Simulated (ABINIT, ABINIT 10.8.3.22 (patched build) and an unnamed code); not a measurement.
## AlN (P6_3mc): Bethe-Salpeter spectra with ABINIT

Wanted: excitons and ε₂ of AlN (P6_3mc), with cost.

Program: ABINIT 10.8.3.22 (patched build) and the unnamed code. Level of theory: LDA and many-body steps on it, plane waves. Results are calculated unless marked as measured.

The database entry behind the starting cell differs from later determinations by our own check (inner coordinate u about 0.002 short), so it need not match the best structure at ambient conditions.

## Step 1: Starting point

Symmetry: P6_3mc, No. 186, hexagonal system. The conventional cell has a = 3.113 Å, b = 3.113 Å, c = 4.981 Å, α = 90.00°, β = 90.00°, γ = 120.00°. Nearest to Al lie 4 N at 1.89 Å. Nearest to N lie 4 Al at 1.89 Å. Farther neighbours and most contacts between anions are not listed.

The cell and positions come from the Crystallography Open Database and are kept as given unless a step says otherwise.

## Step 2: Empty states on the mesh, 3×3×2 mesh, 49 bands

This step: ABINIT 10.8.3.22 (patched build); DFT, LDA, plane waves, norm-conserving pseudopotentials.

The sums over transitions need many empty states on a uniform mesh; this step solves for them.

File run.abi:

```
acell 3*1.0 Angstrom
rprim 
  3.113000000011 -0.000000000003 0.000000000000
  -1.556500000003 2.695937081992 0.000000000000
  0.000000000000 0.000000000000 4.981000000000
ntypat 2
znucl 13 7
natom 4
typat 1 1 2 2
xred 
  0.333333333333 0.666666666667 0.000000000000
  0.666666666667 0.333333333333 0.500000000000
  0.333333333333 0.666666666667 0.380000000000
  0.666666666667 0.333333333333 0.880000000000
pp_dirpath "pseudos"
pseudos "Al.upf, N.upf"
ecut 36
ngkpt 3 3 2
nshiftk 1
shiftk 0 0 0
kptopt 1
chksymbreak 0
iscf -2
irdden 1
istwfk *1
nband 49
nbdbuf 4
tolwfr 1e-09
nstep 60
prtvol 0
indata_prefix "in"
outdata_prefix "out"
tmpdata_prefix "tmp"
```

Started as:

```console
> abinit run.abi > log
```

Numbers of over 12 decimals in the logs are rounded to 6 here.

The program printed:

```text
.Version 10.8.3.22 of ABINIT. v10.8.2 released Aug 2026.

 Symmetries : space group P6_3 m c (#186); Bravais hP (primitive hexag.)
[... echo of the input left out ...]
== DATASET  1 ==================================================================
-   mpi_nproc: 1, omp_nthreads: -1 (-1 if OMP is not activated)

--- !DatasetInfo
iteration_state: {dtset: 1, }
dimensions: {natom: 4, nkpt: 6, mband: 49, nsppol: 1, nspinor: 1, nspden: 1, mpw: 2934, }
cutoff_energies: {ecut:  36.0, pawecutdg:  -1.0, }
[...]
1.46450    1.46450    1.53559    1.53559    1.57683    1.59889    1.62390    1.62390
   1.66942    1.76957    1.84440    1.84440    1.93678    1.93678    2.01857    2.12135
   2.15135
 prteigrs : prtvol=0 or 1, do not print more k-points.

== END DATASET(S) ==============================================================
================================================================================

 -outvars: echo values of variables after computation  --------
            nband          49
             nkpt           6
          spgroup         186
 [... the other variables as echoed above ...]

 Calculation completed.
```

The job ended after 16 s (1 MPI rank of Arm Neoverse V1, shared host; peak memory 0.07 GiB).

Numbers from this step:

| Property | Result |
| --- | --- |
| gap | 4.255 eV |
| k of the valence top | 0, 0, 0 |
| k of the conduction bottom | 0, 0, 0 |
| least direct gap | 4.255 eV |
| k points computed | 6 |
| lowest point of the top converged band, above the valence top | 43.29 eV |

On this mesh the gap is 4.255 eV.

The density comes from a self-consistent run that is not shown.

## Step 3: Screening, 3×3×2 mesh, 45 bands, screening to 119.7 eV

The RPA dielectric matrix is built and inverted for each q.

This step: RPA screening on LDA, plane waves, norm-conserving pseudopotentials.

Changes to run.abi since step 2:

```diff
@@ -22,10 +22,11 @@
 chksymbreak 0
-iscf -2
-irdden 1
 istwfk *1
-nband 49
-nbdbuf 4
-tolwfr 1e-09
-nstep 60
-prtvol 0
+occopt 1
+irdwfk 1
+optdriver 3
+nband 45
+ecuteps 4.4
+inclvkb 2
+awtr 1
+symchi 1
 indata_prefix "in"
```

Started as:

```console
> abinit run.abi > log
```

The program printed:

```text
.Version 10.8.3.22 of ABINIT. v10.8.2 released Aug 2026.

 Symmetries : space group P6_3 m c (#186); Bravais hP (primitive hexag.)
[... echo of the input left out ...]
== DATASET  1 ==================================================================
-   mpi_nproc: 1, omp_nthreads: -1 (-1 if OMP is not activated)

--- !DatasetInfo
iteration_state: {dtset: 1, }
dimensions: {natom: 4, nkpt: 6, mband: 45, nsppol: 1, nspinor: 1, nspden: 1, mpw: 2934, }
cutoff_energies: {ecut:  36.0, pawecutdg:  -1.0, }
[...]
--------------------------------------------------------------------------------
[... chi0 elements left out ...]
 For q-point:  0.000010 0.000020 0.000030
  dielectric constant =   5.0497
  dielectric constant without local fields =   5.5137

  Average fulfillment of the sum rule on Im[epsilon] for q-point    1 :     55.72  [%]
[... wings left out ...]
  q-point number  2        q = ( 0.333333, 0.000000, 0.000000) [r.l.u.]
--------------------------------------------------------------------------------
[... chi0 elements left out ...]
  Average fulfillment of the sum rule on Im[epsilon] for q-point    2 :     65.55  [%]

 [... 4 further q-points ...]
```

Run time: 7.9 s. Hardware: 1 MPI rank; peak memory 0.13 GiB.

Numbers from this step:

```
ε∞ with local fields, on this mesh, along the program's q direction : 5.050
the same without local fields                                       : 5.514
plasma frequency                                                    : 22.97 eV
plane waves in the screening matrix                                 : 135
```

Local fields lower ε∞ by 8 %. On a Γ-centred mesh this coarse the value itself is usually too large, while a short band sum pulls it down.

## Step 4: Self-energy, 3×3×2 mesh, 45 bands, screening to 119.7 eV

The self-energy is evaluated for the states that the input lists, and the levels follow from it, in one-shot runs by the linearised quasiparticle equation.

This step: G0W0 on LDA, plane waves, norm-conserving pseudopotentials.

Changes to run.abi since step 3:

```diff
@@ -25,8 +25,15 @@
 irdwfk 1
-optdriver 3
+optdriver 4
 nband 45
+gwcalctyp 0
+ecutsigx 36
+symsigma 1
+nkptgw 1
+kptgw 
+  0.0000000000 0.0000000000 0.0000000000
+bdgw 
+  6 10
 ecuteps 4.4
-inclvkb 2
-awtr 1
-symchi 1
+irdscr 1
+ppmodel 1
 indata_prefix "in"
```

Started as:

```console
> abinit run.abi > log
```

The program printed:

```text
.Version 10.8.3.22 of ABINIT. v10.8.2 released Aug 2026.

 Symmetries : space group P6_3 m c (#186); Bravais hP (primitive hexag.)
[... echo of the input left out ...]
== DATASET  1 ==================================================================
-   mpi_nproc: 1, omp_nthreads: -1 (-1 if OMP is not activated)

--- !DatasetInfo
iteration_state: {dtset: 1, }
dimensions: {natom: 4, nkpt: 6, mband: 45, nsppol: 1, nspinor: 1, nspden: 1, mpw: 2934, }
cutoff_energies: {ecut:  36.0, pawecutdg:  -1.0, }
[...]
8   5.659 -16.916 -20.711   3.596   0.794  -0.260 -17.074  -0.158   5.501
        9   9.914 -12.734  -7.790  -3.530   0.819  -0.221 -11.576   1.158  11.072
       10  12.222 -11.070  -5.601  -3.963   0.828  -0.207  -9.823   1.247  13.468

== END DATASET(S) ==============================================================
================================================================================

 -outvars: echo values of variables after computation  --------
           etotal      0.0000000000E+00
            nband          45
             nkpt           6
          spgroup         186
 [... the other variables as echoed above ...]

 Calculation completed.
```

It took 3.4 s on 1 MPI rank; peak memory 0.13 GiB.

This step gave:

```
G0W0 gap on the points computed              : 5.571 eV
starting gap on the mesh                     : 4.255 eV
k of the valence top                         : 0, 0, 0
k of the conduction bottom                   : 0, 0, 0
least direct G0W0 gap on the computed points : 5.571 eV
```

The gap on the mesh goes from 4.26 eV to 5.57 eV, a correction of +1.32 eV.

The gap opens by 1.316 eV; the next steps shift the empty bands rigidly by 1.316 eV.

## Step 5: Excitons

Light makes an electron and a hole together. The Bethe-Salpeter equation adds their screened attraction and their exchange, in a window of bands around the gap.

This step: Bethe-Salpeter equation on LDA with a scissors shift, plane waves, norm-conserving pseudopotentials.

Changes to run.abi since step 4:

```diff
@@ -25,15 +25,17 @@
 irdwfk 1
-optdriver 4
-nband 45
-gwcalctyp 0
-ecutsigx 36
-symsigma 1
-nkptgw 1
-kptgw 
-  0.0000000000 0.0000000000 0.0000000000
-bdgw 
-  6 10
-ecuteps 4.4
+optdriver 99
+bs_calctype 1
+mbpt_sciss 1.316 eV
+bs_loband 3
+nband 12
+bs_exchange_term 1
+bs_coulomb_term 11
+bs_coupling 0
+bs_algorithm 1
+bs_freq_mesh 0 12 0.1 eV
+zcut 0.15 eV
+ecuteps 4
+ecutwfn 18
+inclvkb 2
 irdscr 1
-ppmodel 1
 indata_prefix "in"
```

Started as:

```console
> abinit run.abi > log
```

The program printed:

```text
.Version 10.8.3.22 of ABINIT. v10.8.2 released Aug 2026.

 Symmetries : space group P6_3 m c (#186); Bravais hP (primitive hexag.)
[... echo of the input left out ...]
== DATASET  1 ==================================================================
-   mpi_nproc: 1, omp_nthreads: -1 (-1 if OMP is not activated)

--- !DatasetInfo
iteration_state: {dtset: 1, }
dimensions: {natom: 4, nkpt: 6, mband: 12, nsppol: 1, nspinor: 1, nspden: 1, mpw: 1061, }
cutoff_energies: {ecut:  18.0, pawecutdg:  -1.0, }
electrons: {nelect:   1.60000000E+01, charge:   0.00000000E+00, occopt:   1.00000000E+00, tsmear:   1.00000000E-02, }

 Exciton: Calculation of dielectric properties by solving the Bethe-Salpeter equation
 in frequency domain and reciprocal space on a transitions basis set.
 Based on a program developed by L. Reining, V. Olevano, F. Sottile,
 S. Albrecht, and G. Onida. Incorporated in ABINIT by M. Giantomassi.

.Using double precision arithmetic ; gwpc =  8

[... cell and pseudopotentials left out ...]
--------------------------------------------------------------------------------

 ==== K-mesh for the wavefunctions ====
 Number of points in the irreducible wedge :     6
[... list of points left out ...]
 Together with 12 symmetry operations and time-reversal symmetry
 yields    18 points in the full Brillouin Zone.

 ==== Q-mesh for the screening function ====
 Number of points in the irreducible wedge :     6
[... list of points left out ...]
 Together with 12 symmetry operations and time-reversal symmetry
 yields    18 points in the full Brillouin Zone.

 vcoul_init : cutoff-mode = AUXILIARY_FUNCTION
 q-points for optical limit:   1
     1)      0.000010    0.000020    0.000030
 setmesh: FFT mesh size selected  =    18x   18x   30
          total number of points  =         9720

 ==== Fundamental parameters for the solution of the Bethe-Salpeter equation: ====
 Algorithm: Direct diagonalization.
 Dimension of the v, W matrices,  npweps  = 111
 Cutoff for the wavefunctions,    npwwfn  = 1061
 Number of k-points in the IBZ,   nkibz   = 6
 Highest empty band included,     nband   = 12
 === Spin UP ===
 Number of resonant transitions          432
 Lowest occupied state                   3
 Highest occupied state                  8
 Lowest unoccupied state                 9
 Highest unoccupied state                12
 Minimum frequency [eV]           Emin    =   0.00
 Maximum frequency [eV]           Emax    =  12.00
 Frequency step [eV]              dE      =   0.10
 Lorentzian broadening [eV]       eta     =   0.15
 RPA L0 with KS energies and KS wavefunctions
 Scissors operator energy [eV] =          1.32
 Local fields effects (v term) included
 Excitonic effects (W term) included
 Full W_GG' included
 W is read from an external SCR file
 Resonant-only calculation (Hermitian case)

 Calculating epsilon_Macro(q-->0,w), along the following directions:
 q = (  0.810828  0.000000  0.000000) [r.l.u.]
 q = (  0.000000  0.810828  0.000000) [r.l.u.]
 q = (  0.000000  0.000000  1.498082) [r.l.u.]
 q = (  0.936264 -0.468132  0.000000) [r.l.u.]
 q = ( -0.000000  0.810828  0.000000) [r.l.u.]
 q = (  0.000000  0.000000  1.498082) [r.l.u.]
 Number of electrons calculated from density =   15.9905; Expected =   16.0000
 average of density, n =  0.056684
 r_s =    1.6149
 omega_plasma =   22.9660 [eV]

. Writing resonant excitonic Hamiltonian on file out_BSR; file size=   0.00 [Gb].
 Direct diagonalization of the resonant excitonic Hamiltonian, Matrix size= 432
. Using LAPACK sequential version.
 Excitonic eigenvalues in eV up to n=   32
   4.78774   4.95609   4.95611   5.59656   5.59659   6.85558   6.85585   6.91598
   7.08065   7.08099   7.10046   7.15529   7.24623   7.24650   7.29240   7.29273
   7.32301   7.36163   7.36666   7.40838   7.40888   7.42940   7.43006   7.45105
   7.45903   7.45944   7.46650   7.47188   7.50382   7.50424   7.52172   7.52237

 First excitonic eigenvalue=    4.79 [eV]
 Last  excitonic eigenvalue=   17.58 [eV]

 GW  direct gap       5.57  0.00 [eV]
 EXC direct gap       4.79  0.00 [eV]
 EXC binding energy   0.78  0.00 [eV]

 Excitonic eigenvalues up to the GW energy gap [eV]
  1 (  4.79  0.00)
  2 (  4.96  0.00)
  3 (  4.96  0.00)

 Macroscopic dielectric function:
 omega [eV] <KS_RPA_nlf>  <GW_RPA_nlf>  <BSE>
   0.0000   4.7347   0.0000   4.1606   0.0000   4.8439   0.0000
   0.1000   4.7355   0.0024   4.1610   0.0013   4.8448   0.0025
   0.2000   4.7379   0.0048   4.1624   0.0027   4.8472   0.0050
   0.3000   4.7419   0.0072   4.1646   0.0040   4.8514   0.0075
   0.4000   4.7475   0.0096   4.1677   0.0054   4.8572   0.0100
   0.5000   4.7547   0.0121   4.1718   0.0068   4.8647   0.0126
   0.6000   4.7636   0.0146   4.1767   0.0081   4.8739   0.0152
   0.7000   4.7742   0.0172   4.1826   0.0095   4.8848   0.0178
   0.8000   4.7865   0.0199   4.1895   0.0110   4.8976   0.0205
   0.9000   4.8006   0.0226   4.1972   0.0124   4.9121   0.0233

 Writing KS-RPA macroscopic dielectric function without local fields to file: out_RPA_NLF_MDF
 Writing GW-RPA macroscopic dielectric function without local fields to file: out_GW_NLF_MDF
 Writing EXC Macroscopic dielectric function to file: out_EXC_MDF

== END DATASET(S) ==============================================================
================================================================================

 -outvars: echo values of variables after computation  --------
           etotal      0.0000000000E+00
            nband          12
             nkpt           6
          spgroup         186
 [... the other variables as echoed above ...]

 Calculation completed.
```

The job ended after 13 s (1 MPI rank; peak memory 0.07 GiB).

This step gave:

```yaml
direct_gap_of_the_transition_levels: 5.571 eV
transitions_in_the_window: 432
first_strong_exciton_over_a_fiftieth_of_the_strongest_listed: 4.788 eV
lowest_state: 4.788 eV
binding_of_the_lowest_state_below_the_direct_gap: 0.7833 eV
coulomb_term_of_one_mesh_cell: 0.8904 eV
```

The binding is 0.88 times the screened Coulomb term of one mesh cell (0.89 eV), so it is not shown settled.

The lowest state lies at 4.788 eV, 0.783 eV under the direct gap.

Lines within 3 meV are set at the lowest of them, and the highest group, which the list may cut short, is left out. Lines of the exciton spectrum (strongest = 100):

| position (eV) | lines merged | oscillator strength, relative |
| --- | --- | --- |
| 4.788 | 1 | 15 |
| 4.956 | 2 | 35 |
| 5.597 | 2 | 0.0 |
| 6.856 | 2 | 0.0 |
| 6.916 | 1 | 0.0 |
| 7.081 | 2 | 100 |
| 7.101 | 1 | 0.0 |
| 7.155 | 1 | 0.0 |
| 7.246 | 2 | 0.0 |

Mean over the three Cartesian directions of q; broadening 0.15 eV; transition window only. Limits: finite bands, cutoff and mesh; coarse k mesh; exciton not shown settled in the k mesh. ε₂ against photon energy; read off at these points:

```
photon energy (eV)      BSE  no electron-hole interaction  Kohn-Sham, no shift
              0.00        0                             0                    0
              0.30  0.00743                         0.004              0.00717
              0.60   0.0151                       0.00817               0.0146
              1.00   0.0262                        0.0139               0.0254
              1.30   0.0354                        0.0186               0.0345
              1.60   0.0459                        0.0236               0.0451
              1.90   0.0582                        0.0292               0.0579
              2.30   0.0789                        0.0379               0.0807
              2.60   0.0994                        0.0457                0.105
              2.90    0.127                        0.0551                0.141
              3.20    0.166                        0.0668                0.202
              3.50    0.228                         0.082                0.325
              3.90    0.392                         0.111                0.929
              4.20    0.710                         0.146                 4.20
              4.50     1.88                         0.204                 5.40
              4.80     8.42                         0.321                 1.17
              4.90     10.7                         0.389                0.867
              5.10     5.72                         0.637                0.608
              5.50     1.21                          3.88                0.540
              5.80    0.942                          5.81                0.667
              6.10     1.13                          1.24                0.994
              6.40     1.85                         0.624                 1.90
              6.80     7.07                         0.541                 7.71
              7.10     29.5                         0.660                 22.3
              7.40     17.0                         0.972                 22.3
              7.70     15.7                          1.82                 7.63
              8.00     6.95                          5.05                 11.7
              8.40     5.33                          22.3                 10.3
              8.70     4.27                          22.5                 7.60
              9.00     7.25                          7.85                 2.41
              9.30     2.34                          11.9                 1.49
              9.60     1.09                          7.31                 1.76
             10.00     1.59                          7.98                 2.21
             10.30     2.71                          2.55                 2.16
             10.60     1.69                          1.48                 8.52
             10.90     3.29                          1.72                 6.71
             11.10     6.54                          2.30                 6.09
             11.30     4.76                          2.31                 2.68
             11.60     3.64                          2.07                 1.33
             11.90     1.18                          7.95                 2.31
```

[end of part 1 of 3]

[Paths, hosts, dates, memory and timing lines, banners, echoed tables and standing remarks are left out of the program output.]

[Logs are printed without paths, hosts, clocks, repeated set-up lines and the standing remarks that a program may print on its own settings, such as how far it seeks lower states.]

[Runs of the session that timed out or met a known fault of the program may be left out.]

[Hosts, paths, dates, database ids (printed as entryN), source tags and the programs' standing remarks are cut or masked in the printed files.]

[G0W0 gaps are taken among the corrected bands and points alone; a level outside them can change the order at an edge.]

[Where the unnamed code stands beside ABINIT at settings called matched, ABINIT's density can come from a denser mesh and the files from another edition; pairs whose starting gaps differed by over 0.03 eV were left out, so agreement reads better than it is.]
